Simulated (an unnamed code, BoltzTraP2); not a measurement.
**Strain and the band edges of SnO2 (Cassiterite)**

What does a small strain do to the gap and valleys of SnO2 (Cassiterite)?

Method: DFT LDA, scalar-relativistic, plane waves, PAW, in the unnamed code.

**Measured values to reproduce.**

For SnO2, rutile (bulk crystal), “Study on the Photocatalytic Properties of Flower-Shaped SnO2” (2022, pmc:9565917) quotes earlier work: band gap (experimental gap quoted from earlier work) 3.6 eV [literature value quoted in passing in the paper's theory part; sample, method and …].

## 1. Starting point

Symmetry: P4_2/mnm, No. 136, tetragonal system. The conventional cell has a = 4.738 Å, b = 4.738 Å, c = 3.187 Å, α = 90.00°, β = 90.00°, γ = 90.00°. Nearest to Sn lie 6 O at 2.05 to 2.06 Å. O has 3 Sn at 2.05 to 2.06 Å nearest. Farther neighbours and most contacts between anions are not listed.

## 2. Run at the given cell

The cell keeps its given size, so that the results do not carry the functional's error in volume. The ions relax in it.

input.yaml

```yaml
crystal:
  lattice:
    - [4.738, 0.0, 0.0]
    - [0.0, 4.738, 0.0]
    - [0.0, 0.0, 3.1865]
  atoms:
    - { symbol: Sn, position: [0.0, 0.0, 0.0] }
    - { symbol: Sn, position: [0.5, 0.5, 0.5] }
    - { symbol: O, position: [0.3071, 0.3071, 0.0] }
    - { symbol: O, position: [0.1929, 0.8071, 0.5] }
    - { symbol: O, position: [0.6929, 0.6929, 0.0] }
    - { symbol: O, position: [0.8071, 0.1929, 0.5] }
kpoints:
  mp_grid: { grid: [6, 6, 8] }
hamiltonian:
  xc: lda
scf:
  occupations: { method: gaussian, width: 0.02 }
output:
  forces: true
  stress: true
  eigenvalues: true
  populations: true
  write_density: true
  write_potential: true
  elf: true
  volumetric_format: npy
relax:
  adjacent_minimum: "off"
  f_tol: 0.001
  max_steps: 60
```

On the command line:

```sh
> dft run input.yaml --threads 4 --pin off --max-ram 9216MiB --backend cpu --events-out ev --progress --plain --runs-dir out
```

Numbers of over 12 decimals in the logs are rounded to 6 here.

What it wrote:

```text
[...]
- { symbol: O, position: [0.306085, 0.306085, 0] }
    - { symbol: O, position: [0.193915, 0.806085, 0.5] }
    - { symbol: O, position: [0.693915, 0.693915, 0] }
    - { symbol: O, position: [0.806085, 0.193915, 0.5] }
--- Löwdin populations: 6 sites ---
  site symbol       q [e]
     0     Sn     12.3124
     1     Sn     12.3124
     2      O      6.7760
     3      O      6.7760
     4      O      6.7760
     5      O      6.7760
  spilling = 0.005219 (of n_electrons = 52.000000)
[key lines of the parts left out:]
SCF converged after 4 iterations
Free energy (F): -13980.361204 eV
Fermi energy:    9.719519 eV
P = ⅓ Tr σ = -0.9700 GPa (-9.700 kbar)
```

The job ended after 5.7 s (4 threads of Arm Neoverse V2, shared host; peak memory 0.44 GiB).

The steps of the relaxation:

| step | energy less that of the first step (eV) | largest force component (eV/Å) |
| --- | --- | --- |
| 1 | 0.0000 | 0.1096 |
| 2 | -0.0019 | 0.0338 |
| 3 | -0.0021 | 0.0003 |
| 4 | -0.0021 | 0.0003 |

The run keeps the 16 symmetry operations that it works with, so distortions that break them were not tested.

Final coordinates:

```xyz
6
Lattice="4.7380 0.0000 0.0000 0.0000 4.7380 0.0000 0.0000 0.0000 3.1865" Properties=species:S:1:pos:R:3 pbc="T T T"
Sn    0.0000    0.0000    0.0000
Sn    2.3690    2.3690    1.5933
O     1.4502    1.4502    0.0000
O     0.9188    3.8192    1.5933
O     3.2878    3.2878    0.0000
O     3.8192    0.9188    1.5933
```

This step gave:

```
free energy                         : -13980.3612 eV
pressure                            : -0.9700 GPa
energy per atom                     : -2330.0602 eV
volume per atom                     : 11.92 Å³
VBM k                               : 0, 0, 0
CBM k                               : 0, 0, 0
gap on the ground-state mesh        : 1.112 eV
direct gap on the ground-state mesh : 1.112 eV
```

The relaxation ends 0.4 meV an atom lower, with a largest force component of 2.8e-4 eV/Å.

## 3. Curvature at the band edges

Central differences along 13 directions give the curvature at each extremum. Two step lengths are used, which the caption names.

input.yaml

```yaml
crystal:
  lattice:
    - [4.738, 0.0, 0.0]
    - [0.0, 4.738, 0.0]
    - [0.0, 0.0, 3.1865]
  atoms:
    - { symbol: Sn, position: [0.0, 0.0, 0.0] }
    - { symbol: Sn, position: [0.5, 0.5, 0.5] }
    - { symbol: O, position: [0.3060852451, 0.3060852451, 0.0] }
    - { symbol: O, position: [0.1939147549, 0.8060852451, 0.5] }
    - { symbol: O, position: [0.6939147549, 0.6939147549, 0.0] }
    - { symbol: O, position: [0.8060852451, 0.1939147549, 0.5] }
kpoints:
  mp_grid: { grid: [6, 6, 8] }
hamiltonian:
  xc: lda
scf:
  occupations: { method: gaussian, width: 0.01 }
  n_extra_bands: 12
output:
  eigenvalues: true
  eigenstates:
    kpoints:
      - [0.0, 0.0, 0.0]
      - [0.006032609, 0.0, 0.0]
      - [0.0, 0.006032609, 0.0]
      - [0.0, 0.0, 0.004057178]
      - [0.004265699, 0.004265699, 0.0]
      - [0.004265699, -0.004265699, 0.0]
      - [0.004265699, 0.0, 0.002868858]
      - [0.004265699, 0.0, -0.002868858]
      [... 98 more points cut here ...]
checkpoint:
  read: start.run
  write: ck
  compress: false
  write_wavefunctions: false
  write_every: 100000
```

What it wrote:

```text
[...]
Crystal: 6 atoms, lattice volume = 71.533 Å³
Basis set: ecut = 420 eV, 1411 PW (Γ)
Bands: 38, of which v1, the nominal top of the filled ones, is band 26 counted from 1 (25 counted from 0)
Symmetry: 16 space group operations
[...]
k-points: 50 of 288
[...]
--- Band table (eV; the first three rows and the last of 50) ---
  k-point 0: bands = [... 22 lower, 7.8988, 8.3612, 8.3612, 9.1634, 10.2756, 15.1035, 15.2598, 15.2598, ... 8 higher]
  k-point 1: bands = [... 22 lower, 7.3100, 8.3962, 8.3962, 9.0284, 11.2440, 15.4217, 15.9163, 15.9163, ... 8 higher]
  k-point 2: bands = [... 22 lower, 6.6107, 8.2964, 8.2964, 8.6465, 12.8363, 15.8844, 17.3494, 17.3494, ... 8 higher]
  k-point 49: bands = [... 22 lower, 8.1789, 8.1789, 8.3162, 8.3162, 13.8125, 13.8125, 17.7966, 17.7966, ... 8 higher]
[key lines of the parts left out:]
SCF converged after 2 iterations
Free energy (F): -13980.361204 eV
Fermi energy:    9.719516 eV
```

It took 3.6 s on 4 threads; peak memory 0.42 GiB; 14 s of CPU time.

This step gave:

```yaml
gap: 1.112 eV
least_direct_gap_at_the_extrema: 1.112 eV
```

Principal masses from central differences at 0.008 and 0.03 1/Å; none where several bands meet, where no mass tensor could be fitted or where the gap at the point is too small for a parabola. Band extrema:

| band | point | k1 | k2 | k3 | valleys in the zone | degeneracy | E - E_VBM (eV) | direct gap there (eV) | m1 (m_e) | m2 (m_e) | m3 (m_e) | DOS mass of one valley (m_e) | conductivity mass (m_e) | non-parabolicity (1/eV) |
| --- | --- | --- | --- | --- | --- | --- | --- | --- | --- | --- | --- | --- | --- | --- |
| conduction | Γ | 0 | 0 | 0 | 1 | 1 | 1.112 | 1.112 | 0.179 | 0.203 | 0.203 | 0.195 | 0.194 | - |
| valence | Γ | 0 | 0 | 0 | 1 | 1 | 0 | 1.112 | 1.24 | 1.24 | 1.7 | 1.37 | 1.36 | - |

The refined gap is 1.112 eV, within a few meV of the value on the ground-state mesh.

## 4. Strained cell: uniform, +0.5 %

Uniform scaling of the cell gives the volume potentials and the stiffness against it.

The cell differs from the one that the last finished run ended in (a 4.738 → 4.762 Å, b 4.738 → 4.762 Å, c 3.187 → 3.202 Å).

input.yaml

```yaml
crystal:
  lattice:
    - [4.76169, 0.0, 0.0]
    - [0.0, 4.76169, 0.0]
    - [0.0, 0.0, 3.2024325]
  atoms:
    - { symbol: Sn, position: [0.0, 0.0, 0.0] }
    - { symbol: Sn, position: [0.5, 0.5, 0.5] }
    - { symbol: O, position: [0.3060852451, 0.3060852451, 0.0] }
    - { symbol: O, position: [0.1939147549, 0.8060852451, 0.5] }
    - { symbol: O, position: [0.6939147549, 0.6939147549, 0.0] }
    - { symbol: O, position: [0.8060852451, 0.1939147549, 0.5] }
kpoints:
  mp_grid: { grid: [6, 6, 8] }
hamiltonian:
  xc: lda
scf:
  occupations: { method: gaussian, width: 0.01 }
  n_extra_bands: 8
output:
  forces: true
  stress: true
  eigenvalues: true
  eigenstates: { kpoints: [[0.0, 0.0, 0.0], [0.0, 0.0, 0.0]] }
  write_potential: true
  volumetric_format: npy
relax:
  adjacent_minimum: "off"
  f_tol: 0.002
  max_steps: 30
```

What it wrote:

```text
[...]
Crystal: 6 atoms, lattice volume = 72.611 Å³
Basis set: ecut = 420 eV, 1435 PW (Γ)
Bands: 34, of which v1, the nominal top of the filled ones, is band 26 counted from 1 (25 counted from 0)
Symmetry: 16 space group operations
[...]
k-points: 50 of 288
[...]
--- Relaxed structure (4 steps of the walk, 4 accepted, 0 SCFs on fresh bases) ---
  F+E_penalty+E_count = -13980.34413825 eV   max|allowed force component| = 1.962e-5 eV/Å
  atoms:
    - { symbol: Sn, position: [0, 0, 0.0] }
    - { symbol: Sn, position: [0.5, 0.5, 0.500000] }
    - { symbol: O, position: [0.306447, 0.306447, 0.0] }
    - { symbol: O, position: [0.193553, 0.806447, 0.500000] }
    - { symbol: O, position: [0.693553, 0.693553, 0.0] }
    - { symbol: O, position: [0.806447, 0.193553, 0.500000] }
[key lines of the parts left out:]
SCF converged after 2 iterations
Free energy (F): -13980.344138 eV
Fermi energy:    9.411149 eV
P = ⅓ Tr σ = -3.9449 GPa (-39.449 kbar)
```

It took 5.1 s on 4 threads; peak memory 0.44 GiB; 19 s of CPU time.

Hardly anything moved in the relaxation; the energy changed by under 0.2 meV an atom.

From the run's Fermi level; bands 1 to 26 are filled. Levels at the listed points:

| k1 | k2 | k3 | band 24 (eV) | band 25 (eV) | band 26 (eV) | band 27 (eV) | band 28 (eV) | band 29 (eV) |
| --- | --- | --- | --- | --- | --- | --- | --- | --- |
| 0 | 0 | 0 | -1.262 | -1.262 | -0.4737 | 0.4737 | 5.317 | 5.546 |
| 0 | 0 | 0 | -1.262 | -1.262 | -0.4737 | 0.4737 | 5.317 | 5.546 |

The pressure is -3.94 GPa.

## 5. Strained cell: uniform, -0.5 %

The same strain reversed: the difference of the two runs gives the linear term.

The cell differs from the one that the last finished run ended in (a 4.762 → 4.714 Å, b 4.762 → 4.714 Å, c 3.202 → 3.171 Å).

input.yaml, as its differences from that of step 4:

```diff
@@ -2,5 +2,5 @@
   lattice:
-    - [4.76169, 0.0, 0.0]
-    - [0.0, 4.76169, 0.0]
-    - [0.0, 0.0, 3.2024325]
+    - [4.71431, 0.0, 0.0]
+    - [0.0, 4.71431, 0.0]
+    - [0.0, 0.0, 3.1705675]
   atoms:
```

What it wrote:

```text
[...]
Crystal: 6 atoms, lattice volume = 70.465 Å³
Basis set: ecut = 420 eV, 1411 PW (Γ)
Bands: 34, of which v1, the nominal top of the filled ones, is band 26 counted from 1 (25 counted from 0)
Symmetry: 16 space group operations
[...]
k-points: 50 of 288
[...]
--- Relaxed structure (3 steps of the walk, 3 accepted, 0 SCFs on fresh bases) ---
  F+E_penalty+E_count = -13980.35703482 eV   max|allowed force component| = 5.230e-5 eV/Å
  atoms:
    - { symbol: Sn, position: [0, 0, 0.0] }
    - { symbol: Sn, position: [0.500000, 0.500000, 0.5] }
    - { symbol: O, position: [0.305739, 0.305739, 0.0] }
    - { symbol: O, position: [0.194261, 0.805739, 0.5] }
    - { symbol: O, position: [0.694261, 0.694261, 0.0] }
    - { symbol: O, position: [0.805739, 0.194261, 0.5] }
[key lines of the parts left out:]
SCF converged after 4 iterations
Free energy (F): -13980.357035 eV
Fermi energy:    10.033858 eV
P = ⅓ Tr σ = 2.2477 GPa (22.477 kbar)
```

It took 4.1 s on 4 threads; peak memory 0.44 GiB; 15 s of CPU time.

No atom moved by 0.005 Å in the relaxation.

From the run's Fermi level; bands 1 to 26 are filled. Levels at the listed points:

| k1 | k2 | k3 | band 24 (eV) | band 25 (eV) | band 26 (eV) | band 27 (eV) | band 28 (eV) | band 29 (eV) |
| --- | --- | --- | --- | --- | --- | --- | --- | --- |
| 0 | 0 | 0 | -1.458 | -1.458 | -0.6413 | 0.6413 | 5.45 | 5.534 |
| 0 | 0 | 0 | -1.458 | -1.458 | -0.6413 | 0.6413 | 5.45 | 5.534 |

The pressure is 2.25 GPa.

## 6. Strained cell: along x, +0.5 %

A stretch along x gives the potentials and stresses for that axis.

The cell differs from the one that the last finished run ended in (a 4.714 → 4.762 Å, b 4.714 → 4.738 Å, c 3.171 → 3.187 Å).

input.yaml, as its differences from that of step 5:

```diff
@@ -2,5 +2,5 @@
   lattice:
-    - [4.71431, 0.0, 0.0]
-    - [0.0, 4.71431, 0.0]
-    - [0.0, 0.0, 3.1705675]
+    - [4.76169, 0.0, 0.0]
+    - [0.0, 4.738, 0.0]
+    - [0.0, 0.0, 3.1865]
   atoms:
```

What it wrote:

```text
[...]
Crystal: 6 atoms, lattice volume = 71.890 Å³
Basis set: ecut = 420 eV, 1411 PW (Γ)
Bands: 34, of which v1, the nominal top of the filled ones, is band 26 counted from 1 (25 counted from 0)
Symmetry: 8 space group operations
[...]
k-points: 80 of 288
[...]
--- Relaxed structure (3 steps of the walk, 3 accepted, 0 SCFs on fresh bases) ---
  F+E_penalty+E_count = -13980.35721494 eV   max|allowed force component| = 7.554e-4 eV/Å
  atoms:
    - { symbol: Sn, position: [0, 0.0, 0.0] }
    - { symbol: Sn, position: [0.5, 0.5, 0.5] }
    - { symbol: O, position: [0.306778, 0.305526, 0.0] }
    - { symbol: O, position: [0.193222, 0.805526, 0.5] }
    - { symbol: O, position: [0.693222, 0.694474, 0.0] }
    - { symbol: O, position: [0.806778, 0.194474, 0.5] }
[key lines of the parts left out:]
SCF converged after 5 iterations
Free energy (F): -13980.357215 eV
Fermi energy:    9.619293 eV
P = ⅓ Tr σ = -1.8979 GPa (-18.979 kbar)
```

The job ended after 6.6 s (4 threads; peak memory 0.48 GiB).

Hardly anything moved in the relaxation; the energy changed by under 0.2 meV an atom.

From the run's Fermi level; bands 1 to 26 are filled. Levels at the listed points:

| k1 | k2 | k3 | band 24 (eV) | band 25 (eV) | band 26 (eV) | band 27 (eV) | band 28 (eV) | band 29 (eV) |
| --- | --- | --- | --- | --- | --- | --- | --- | --- |
| 0 | 0 | 0 | -1.344 | -1.321 | -0.532 | 0.532 | 5.383 | 5.54 |
| 0 | 0 | 0 | -1.344 | -1.321 | -0.532 | 0.532 | 5.383 | 5.54 |

## 7. Strained cell: along x, -0.5 %

The opposite sign, so that central differences cancel the even orders.

The cell differs from the one that the last finished run ended in (a 4.762 → 4.714 Å).

input.yaml, as its differences from that of step 6:

```diff
@@ -2,3 +2,3 @@
   lattice:
-    - [4.76169, 0.0, 0.0]
+    - [4.71431, 0.0, 0.0]
     - [0.0, 4.738, 0.0]
```

What it wrote:

```text
[...]
Crystal: 6 atoms, lattice volume = 71.175 Å³
Basis set: ecut = 420 eV, 1411 PW (Γ)
Bands: 34, of which v1, the nominal top of the filled ones, is band 26 counted from 1 (25 counted from 0)
Symmetry: 8 space group operations
[...]
k-points: 80 of 288
[...]
--- Relaxed structure (3 steps of the walk, 3 accepted, 0 SCFs on fresh bases) ---
  F+E_penalty+E_count = -13980.36238214 eV   max|allowed force component| = 1.081e-3 eV/Å
  atoms:
    - { symbol: Sn, position: [0, 0, 0.0] }
    - { symbol: Sn, position: [0.500000, 0.5, 0.5] }
    - { symbol: O, position: [0.305285, 0.306746, 0.0] }
    - { symbol: O, position: [0.194715, 0.806746, 0.5] }
    - { symbol: O, position: [0.694715, 0.693254, 0.0] }
    - { symbol: O, position: [0.805285, 0.193254, 0.5] }
[key lines of the parts left out:]
SCF converged after 6 iterations
Free energy (F): -13980.362382 eV
Fermi energy:    9.820476 eV
P = ⅓ Tr σ = -0.0172 GPa (-0.172 kbar)
```

It took 6.9 s on 4 threads; peak memory 0.48 GiB.

No atom moved by 0.005 Å in the relaxation.

From the run's Fermi level; bands 1 to 26 are filled. Levels at the listed points:

| k1 | k2 | k3 | band 24 (eV) | band 25 (eV) | band 26 (eV) | band 27 (eV) | band 28 (eV) | band 29 (eV) |
| --- | --- | --- | --- | --- | --- | --- | --- | --- |
| 0 | 0 | 0 | -1.395 | -1.373 | -0.581 | 0.581 | 5.385 | 5.51 |
| 0 | 0 | 0 | -1.395 | -1.373 | -0.581 | 0.581 | 5.385 | 5.51 |

## 8. Strained cell: along z, +0.5 %

A stretch along z gives the potentials and stresses for that axis.

The cell differs from the one that the last finished run ended in (a 4.714 → 4.738 Å, c 3.187 → 3.202 Å).

input.yaml, as its differences from that of step 7:

```diff
@@ -2,5 +2,5 @@
   lattice:
-    - [4.71431, 0.0, 0.0]
+    - [4.738, 0.0, 0.0]
     - [0.0, 4.738, 0.0]
-    - [0.0, 0.0, 3.1865]
+    - [0.0, 0.0, 3.2024325]
   atoms:
```

What it wrote:

```text
[...]
Crystal: 6 atoms, lattice volume = 71.890 Å³
Basis set: ecut = 420 eV, 1411 PW (Γ)
Bands: 34, of which v1, the nominal top of the filled ones, is band 26 counted from 1 (25 counted from 0)
Symmetry: 16 space group operations
[...]
k-points: 50 of 288
[...]
--- Relaxed structure (3 steps of the walk, 3 accepted, 0 SCFs on fresh bases) ---
  F+E_penalty+E_count = -13980.35755664 eV   max|allowed force component| = 1.109e-5 eV/Å
  atoms:
    - { symbol: Sn, position: [0, 0, 0] }
    - { symbol: Sn, position: [0.500000, 0.500000, 0.5] }
    - { symbol: O, position: [0.306308, 0.306308, 0] }
    - { symbol: O, position: [0.193692, 0.806308, 0.5] }
    - { symbol: O, position: [0.693692, 0.693692, 0] }
    - { symbol: O, position: [0.806308, 0.193692, 0.5] }
[key lines of the parts left out:]
SCF converged after 4 iterations
Free energy (F): -13980.357557 eV
Fermi energy:    9.610062 eV
P = ⅓ Tr σ = -2.1634 GPa (-21.634 kbar)
```

Elapsed: 4.1 s, on 4 threads; peak memory 0.44 GiB.

[end of part 1 of 2]

[Launcher and loader lines and one remark on files are left out of these logs.]

[Logs are printed without paths, hosts, clocks, repeated set-up lines and the standing remarks that a program may print on its own settings, such as how far it seeks lower states.]

[Hosts, paths, dates, database ids (printed as entryN), source tags and the programs' standing remarks are cut or masked in the printed files.]
